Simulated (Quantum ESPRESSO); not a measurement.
# AlAs (F-43m): thermal conductivity from displaced supercells

Aim: the lattice thermal conductivity of AlAs, from forces on displaced supercells.

Experimental results on record:
- thermal conductivity 98 W/m/K near room temperature (given in “Combining the AFLOW GIBBS and Elastic Libraries to efficiently and robustly screen thermo-mechanical properties of solids”, 2017, arXiv:1611.05714)

Main program and level: Quantum ESPRESSO 7.5; DFT LDA, scalar-relativistic, plane waves, GBRV ultrasoft pseudopotentials.

## 1. The starting structure

Symmetry: F-43m, No. 216, cubic system. Conventional cell: a = 5.661 Å, b = 5.661 Å, c = 5.661 Å, α = 90.00°, β = 90.00°, γ = 90.00°. Nearest to Al lie 4 As at 2.45 Å. Nearest to As lie 4 Al at 2.45 Å. Farther neighbours are not listed.

## 2. Probe on a coarse mesh

A cheap single point shows whether the cell is a metal or an insulator and how far it is from rest; that sets the k-mesh and the occupations of what follows.

Contents of probe.in:

```
&control
   calculation = 'scf'
   prefix = 'x'
   outdir = './tmp'
   pseudo_dir = './pseudo'
   tprnfor = .true.
   tstress = .true.
   verbosity = 'high'
/
&system
   ibrav = 0
   nat = 2
   ntyp = 2
   ecutwfc = 40.0
   ecutrho = 240.0
   occupations = 'smearing'
   smearing = 'gaussian'
   degauss = 0.01
/
&electrons
   conv_thr = 1.0d-07
   mixing_beta = 0.7
   electron_maxstep = 100
/
ATOMIC_SPECIES
 Al     26.9815  Al.upf
 As     74.9216  As.upf
CELL_PARAMETERS angstrom
     0.000000000    2.830400000    2.830400000
     2.830400000    0.000000000    2.830400000
     2.830400000    2.830400000    0.000000000
ATOMIC_POSITIONS crystal
 Al     0.000000000   0.000000000   0.000000000
 As     0.250000000   0.250000000   0.250000000
K_POINTS automatic
 6 6 6 0 0 0
```

Run with:

```sh
> OMP_NUM_THREADS=1 mpirun -n 8 pw.x -nk 8 -in probe.in > probe.out
```

The program printed:

```text
Program PWSCF v.7.5

     This program is part of the open-source Quantum ESPRESSO suite
     for quantum simulation of materials; please cite
         "P. Giannozzi et al., J. Phys.:Condens. Matter 21 395502 (2009);
         "P. Giannozzi et al., J. Phys.:Condens. Matter 29 465901 (2017);
         "P. Giannozzi et al., J. Chem. Phys. 152 154105 (2020);
     in publications or presentations arising from this work. More details at

     Message from routine setup:
     using ibrav=0 with symmetry is DISCOURAGED, use correct ibrav instead

     G-vector sticks info
     --------------------
     sticks:   dense  smooth     PW     G-vecs:    dense   smooth      PW
     Sum         955     637    199                19195    10417    1837

     Using Slab Decomposition

     bravais-lattice index     =            0
     lattice parameter (alat)  =       7.5642  a.u.
     unit-cell volume          =     306.0343 (a.u.)^3
     number of atoms/cell      =            2
     number of atomic types    =            2
     number of electrons       =         8.00
     number of Kohn-Sham states=            8
     kinetic-energy cutoff     =      40.0000  Ry
     charge density cutoff     =     240.0000  Ry
     scf convergence threshold =      1.0E-07
     mixing beta               =       0.7000
     number of iterations used =            8  plain     mixing
     Exchange-correlation= SLA  PZ   NOGX NOGC
                           (   1   1   0   0   0   0   0)

     celldm(1)=   7.564177  celldm(2)=   0.000000  celldm(3)=   0.000000
     celldm(4)=   0.000000  celldm(5)=   0.000000  celldm(6)=   0.000000

     crystal axes: (cart. coord. in units of alat)
               a(1) = (   0.000000   0.707107   0.707107 )
               a(2) = (   0.707107   0.000000   0.707107 )
               a(3) = (   0.707107   0.707107   0.000000 )

     reciprocal axes: (cart. coord. in units 2 pi/alat)
               b(1) = ( -0.707107  0.707107  0.707107 )
               b(2) = (  0.707107 -0.707107  0.707107 )
               b(3) = (  0.707107  0.707107 -0.707107 )

     PseudoPot. # 1 for Al read from file:
     ./pseudo/Al.upf
     Pseudo is Ultrasoft + core correction, Zval =  3.0
     Using radial grid of  893 points,  3 beta functions with:
                l(1) =   0
                l(2) =   1
                l(3) =   2
     Q(r) pseudized with  8 coefficients,  rinner =    0.900   0.900   0.900
                                                       0.900   0.900

     PseudoPot. # 2 for As read from file:
     ./pseudo/As.upf
     Pseudo is Ultrasoft + core correction, Zval =  5.0
     Using radial grid of  875 points,  6 beta functions with:
                l(1) =   0
                l(2) =   0
                l(3) =   1
                l(4) =   1
                l(5) =   2
                l(6) =   2
     Q(r) pseudized with  8 coefficients,  rinner =    1.300   1.300   1.300
                                                       1.300   1.300

     atomic species   valence    mass     pseudopotential
     Al                3.00    26.98150     Al( 1.00)
     As                5.00    74.92160     As( 1.00)

     24 Sym. Ops. (no inversion) found

                                    s                        frac. trans.

      isym =  1     identity

 cryst.   s( 1) = (     1          0          0      )
                  (     0          1          0      )
                  (     0          0          1      )

 cart.    s( 1) = (  1.0000000 -0.0000000  0.0000000 )
                  ( -0.0000000  1.0000000  0.0000000 )
                  ( -0.0000000  0.0000000  1.0000000 )

      isym =  2     180 deg rotation - cart. axis [0,0,1]

 cryst.   s( 2) = (     0          1         -1      )
                  (     1          0         -1      )
                  (     0          0         -1      )

 cart.    s( 2) = ( -1.0000000  0.0000000  0.0000000 )
                  (  0.0000000 -1.0000000  0.0000000 )
                  (  0.0000000 -0.0000000  1.0000000 )

      isym =  3     180 deg rotation - cart. axis [0,1,0]

 cryst.   s( 3) = (     0         -1          1      )
                  (     0         -1          0      )
                  (     1         -1          0      )

 cart.    s( 3) = ( -1.0000000 -0.0000000 -0.0000000 )
                  (  0.0000000  1.0000000 -0.0000000 )
                  (  0.0000000  0.0000000 -1.0000000 )

      isym =  4     180 deg rotation - cart. axis [1,0,0]

 cryst.   s( 4) = (    -1          0          0      )
                  (    -1          0          1      )
                  (    -1          1          0      )

 cart.    s( 4) = (  1.0000000  0.0000000 -0.0000000 )
                  ( -0.0000000 -1.0000000 -0.0000000 )
                  ( -0.0000000 -0.0000000 -1.0000000 )

      isym =  5     120 deg rotation - cart. axis [-1,-1,-1]

 cryst.   s( 5) = (     0          0          1      )
[...]
cart.    s( 5) = (  0.0000000  1.0000000 -0.0000000 )
[...]
isym =  6     120 deg rotation - cart. axis [-1,1,1]

 cryst.   s( 6) = (     1         -1          0      )
[...]
cart.    s( 6) = ( -0.0000000 -1.0000000 -0.0000000 )
[...]
isym =  7     120 deg rotation - cart. axis [1,1,-1]

 cryst.   s( 7) = (    -1          1          0      )
[...]
cart.    s( 7) = ( -0.0000000  1.0000000  0.0000000 )
[...]
isym =  8     120 deg rotation - cart. axis [1,-1,1]

 cryst.   s( 8) = (     0          0         -1      )
[...]
cart.    s( 8) = (  0.0000000 -1.0000000  0.0000000 )
[...]
isym =  9     120 deg rotation - cart. axis [1,1,1]

 cryst.   s( 9) = (     0          1          0      )
[...]
cart.    s( 9) = ( -0.0000000  0.0000000  1.0000000 )
[...]
isym = 10     120 deg rotation - cart. axis [-1,1,-1]

 cryst.   s(10) = (    -1          0          1      )
[...]
cart.    s(10) = (  0.0000000 -0.0000000  1.0000000 )
[...]
isym = 11     120 deg rotation - cart. axis [1,-1,-1]

 cryst.   s(11) = (     1          0         -1      )
[...]
cart.    s(11) = (  0.0000000  0.0000000 -1.0000000 )
[...]
isym = 12     120 deg rotation - cart. axis [-1,-1,1]

 cryst.   s(12) = (     0         -1          0      )
[...]
cart.    s(12) = ( -0.0000000 -0.0000000 -1.0000000 )
[...]
occupation numbers
     1.0000   1.0000   1.0000   1.0000   0.0000   0.0000   0.0000   0.0000

          k = 0.1179 0.1179-0.1179 (  1315 PWs)   bands (ev):

    -7.0367   2.4884   4.3669   4.3669   7.2926   9.3002   9.3002   9.7104

     occupation numbers
     1.0000   1.0000   1.0000   1.0000   0.0000   0.0000   0.0000   0.0000

          k = 0.2357 0.2357-0.2357 (  1308 PWs)   bands (ev):

    -6.3597   0.0883   3.9626   3.9626   6.8450   9.4431   9.4431  11.9846

     occupation numbers
     1.0000   1.0000   1.0000   1.0000   0.0000   0.0000   0.0000   0.0000

          k =-0.3536-0.3536 0.3536 (  1308 PWs)   bands (ev):

    -5.8887  -0.9903   3.8000   3.8000   6.6174   9.2626   9.2626  12.2362

     occupation numbers
     1.0000   1.0000   1.0000   1.0000   0.0000   0.0000   0.0000   0.0000

          k = 0.2357 0.0000-0.0000 (  1311 PWs)   bands (ev):

    -6.9464   2.5733   3.8398   3.8398   7.8270   8.4081  10.1941  10.1942

     occupation numbers
     1.0000   1.0000   1.0000   1.0000   0.0000   0.0000   0.0000   0.0000

          k = 0.3536 0.1179-0.1179 (  1315 PWs)   bands (ev):

    -6.3942   0.7368   3.1781   3.3905   7.6164   9.0277  10.1124  10.7955

     occupation numbers
     1.0000   1.0000   1.0000   1.0000   0.0000   0.0000   0.0000   0.0000

          k =-0.2357-0.4714 0.4714 (  1310 PWs)   bands (ev):

    -5.7825  -0.6808   2.4859   3.3565   7.4881   9.3160  10.3643  11.6673

     occupation numbers
     1.0000   1.0000   1.0000   1.0000   0.0000   0.0000   0.0000   0.0000

          k =-0.1179-0.3536 0.3536 (  1315 PWs)   bands (ev):

    -5.9497  -0.3309   2.2789   3.7426   7.7987   9.4061  10.0261  11.9624

     occupation numbers
     1.0000   1.0000   1.0000   1.0000   0.0000   0.0000   0.0000   0.0000

          k = 0.0000-0.2357 0.2357 (  1313 PWs)   bands (ev):

[...]
occupation numbers
[...]
k = 0.4714 0.0000-0.0000 (  1299 PWs)   bands (ev):

[...]
occupation numbers
[...]
k =-0.1179-0.5893 0.5893 (  1300 PWs)   bands (ev):

[...]
occupation numbers
[...]
k =-0.0000-0.4714 0.4714 (  1316 PWs)   bands (ev):

[...]
occupation numbers
[...]
k =-0.7071 0.0000 0.0000 (  1298 PWs)   bands (ev):

    -5.3432  -0.8409   2.4388   2.4388   5.9613   6.8122  14.8265  14.8265

     occupation numbers
     1.0000   1.0000   1.0000   1.0000   0.0000   0.0000   0.0000   0.0000

          k =-0.2357-0.4714 0.7071 (  1300 PWs)   bands (ev):

    -5.8364  -0.0553   1.8765   2.9630   8.2199   9.0719   9.6985  12.4788

     occupation numbers
     1.0000   1.0000   1.0000   1.0000   0.0000   0.0000   0.0000   0.0000

          k =-0.1179-0.3536 0.5893 (  1302 PWs)   bands (ev):

    -5.4781  -0.5361   1.4190   2.5787   8.4881   9.1145  11.2426  11.9611

     occupation numbers
     1.0000   1.0000   1.0000   1.0000   0.0000   0.0000   0.0000   0.0000

          k =-0.7071 0.2357 0.0000 (  1300 PWs)   bands (ev):

    -5.3189  -0.6028   1.6628   1.9063   7.7193   8.6475  11.6666  12.3609

     occupation numbers
     1.0000   1.0000   1.0000   1.0000   0.0000   0.0000   0.0000   0.0000

     the Fermi energy is     5.3143 ev

!    total energy              =     -46.51731152 Ry
     estimated scf accuracy    <          9.5E-09 Ry
     smearing contrib. (-TS)   =      -0.00000000 Ry
     internal energy E=F+TS    =     -46.51731152 Ry

     The total energy is F=E-TS. E is the sum of the following terms:
     one-electron contribution =       4.03387839 Ry
     hartree contribution      =       1.64356488 Ry
     xc contribution           =     -35.37346785 Ry
     ewald contribution        =     -16.82128693 Ry

     convergence has been achieved in   6 iterations

     Forces acting on atoms (cartesian axes, Ry/au):

     atom    1 type  1   force =     0.00000000   -0.00000000    0.00000000
     atom    2 type  2   force =     0.00000000    0.00000000   -0.00000000
     The non-local contrib.  to forces
     atom    1 type  1   force =     0.00000000    0.00000000   -0.00000000
     atom    2 type  2   force =    -0.00000000    0.00000000   -0.00000000
     The ionic contribution  to forces
     atom    1 type  1   force =     0.00000000    0.00000000    0.00000000
     atom    2 type  2   force =     0.00000000   -0.00000000    0.00000000
     The local contribution  to forces
     atom    1 type  1   force =     0.00000000    0.00000000   -0.00000000
     atom    2 type  2   force =    -0.00000000   -0.00000000   -0.00000000
     The core correction contribution to forces
     atom    1 type  1   force =    -0.00000000   -0.00000000    0.00000000
     atom    2 type  2   force =    -0.00000000   -0.00000000   -0.00000000
     The Hubbard contrib.    to forces
     atom    1 type  1   force =     0.00000000    0.00000000    0.00000000
     atom    2 type  2   force =     0.00000000    0.00000000    0.00000000
     The SCF correction term to forces
     atom    1 type  1   force =    -0.00000000   -0.00000000   -0.00000000
     atom    2 type  2   force =     0.00000000   -0.00000000   -0.00000000

     Total force =     0.000000     Total SCF correction =     0.000000

     Computing stress (Cartesian axis) and pressure

          total   stress  (Ry/bohr**3)                   (kbar)     P=       -9.54
  -0.00006484  -0.00000000  -0.00000000           -9.54       -0.00       -0.00
  -0.00000000  -0.00006484   0.00000000           -0.00       -9.54        0.00
  -0.00000000   0.00000000  -0.00006484           -0.00        0.00       -9.54

     kinetic stress (kbar)   1980.91      0.00      0.00
                                0.00   1980.91     -0.00
                                0.00     -0.00   1980.91

     local   stress (kbar)   3956.38      0.00      0.00
                                0.00   3956.38      0.00
                                0.00      0.00   3956.38

     nonloc. stress (kbar)  -2341.98      0.00      0.00
                                0.00  -2341.98     -0.00
                                0.00     -0.00  -2341.98

     hartree stress (kbar)    263.34     -0.00      0.00
                               -0.00    263.34      0.00
                                0.00      0.00    263.34

     exc-cor stress (kbar)  13463.13      0.00      0.00
                                0.00  13463.13      0.00
                                0.00      0.00  13463.13

     corecor stress (kbar) -14636.09      0.00      0.00
                                0.00 -14636.09      0.00
                                0.00      0.00 -14636.09

     ewald   stress (kbar)  -2695.23      0.00      0.00
                                0.00  -2695.23      0.00
                                0.00      0.00  -2695.23

     hubbard stress (kbar)      0.00      0.00      0.00
                                0.00      0.00      0.00
                                0.00      0.00      0.00

     DFT-D   stress (kbar)      0.00      0.00      0.00
[...]
XDM     stress (kbar)      0.00      0.00      0.00
[...]
dft-nl  stress (kbar)      0.00      0.00      0.00
                                0.00      0.00      0.00
                                0.00      0.00      0.00

     TS-vdW  stress (kbar)      0.00      0.00      0.00
                                0.00      0.00      0.00
                                0.00      0.00      0.00

     MDB     stress (kbar)      0.00      0.00      0.00
                                0.00      0.00      0.00
                                0.00      0.00      0.00

     3D-RISM stress (kbar)      0.00      0.00      0.00
                                0.00      0.00      0.00
                                0.00      0.00      0.00

     Writing all to output data dir ./tmp/x.save/ :
     XML data file, charge density, pseudopotentials, collected wavefunctions

   JOB DONE.
```

The job ended after 1.3 s (8 MPI ranks of Arm Neoverse V2, shared host).

This step gave:

```yaml
volume_per_atom: 22.67 Å³
pressure: -0.9540 GPa
gap_on_the_k_mesh: 1.327 eV
```

The start is under -0.95 GPa at this level and looks like an insulator or semiconductor on this mesh.

(Continued in part 2 of 5.)

[Logs are printed without paths, hosts, clocks, repeated set-up lines and the standing remarks that a program may print on its own settings, such as how far it seeks lower states.]

[Hosts, paths, dates, database ids (printed as entryN), source tags and the programs' standing remarks are cut or masked in the printed files.]

[A step with changed settings may run another functional than the one named; its input shows which.]

[Of the runs on displaced cells, only some may be shown.]
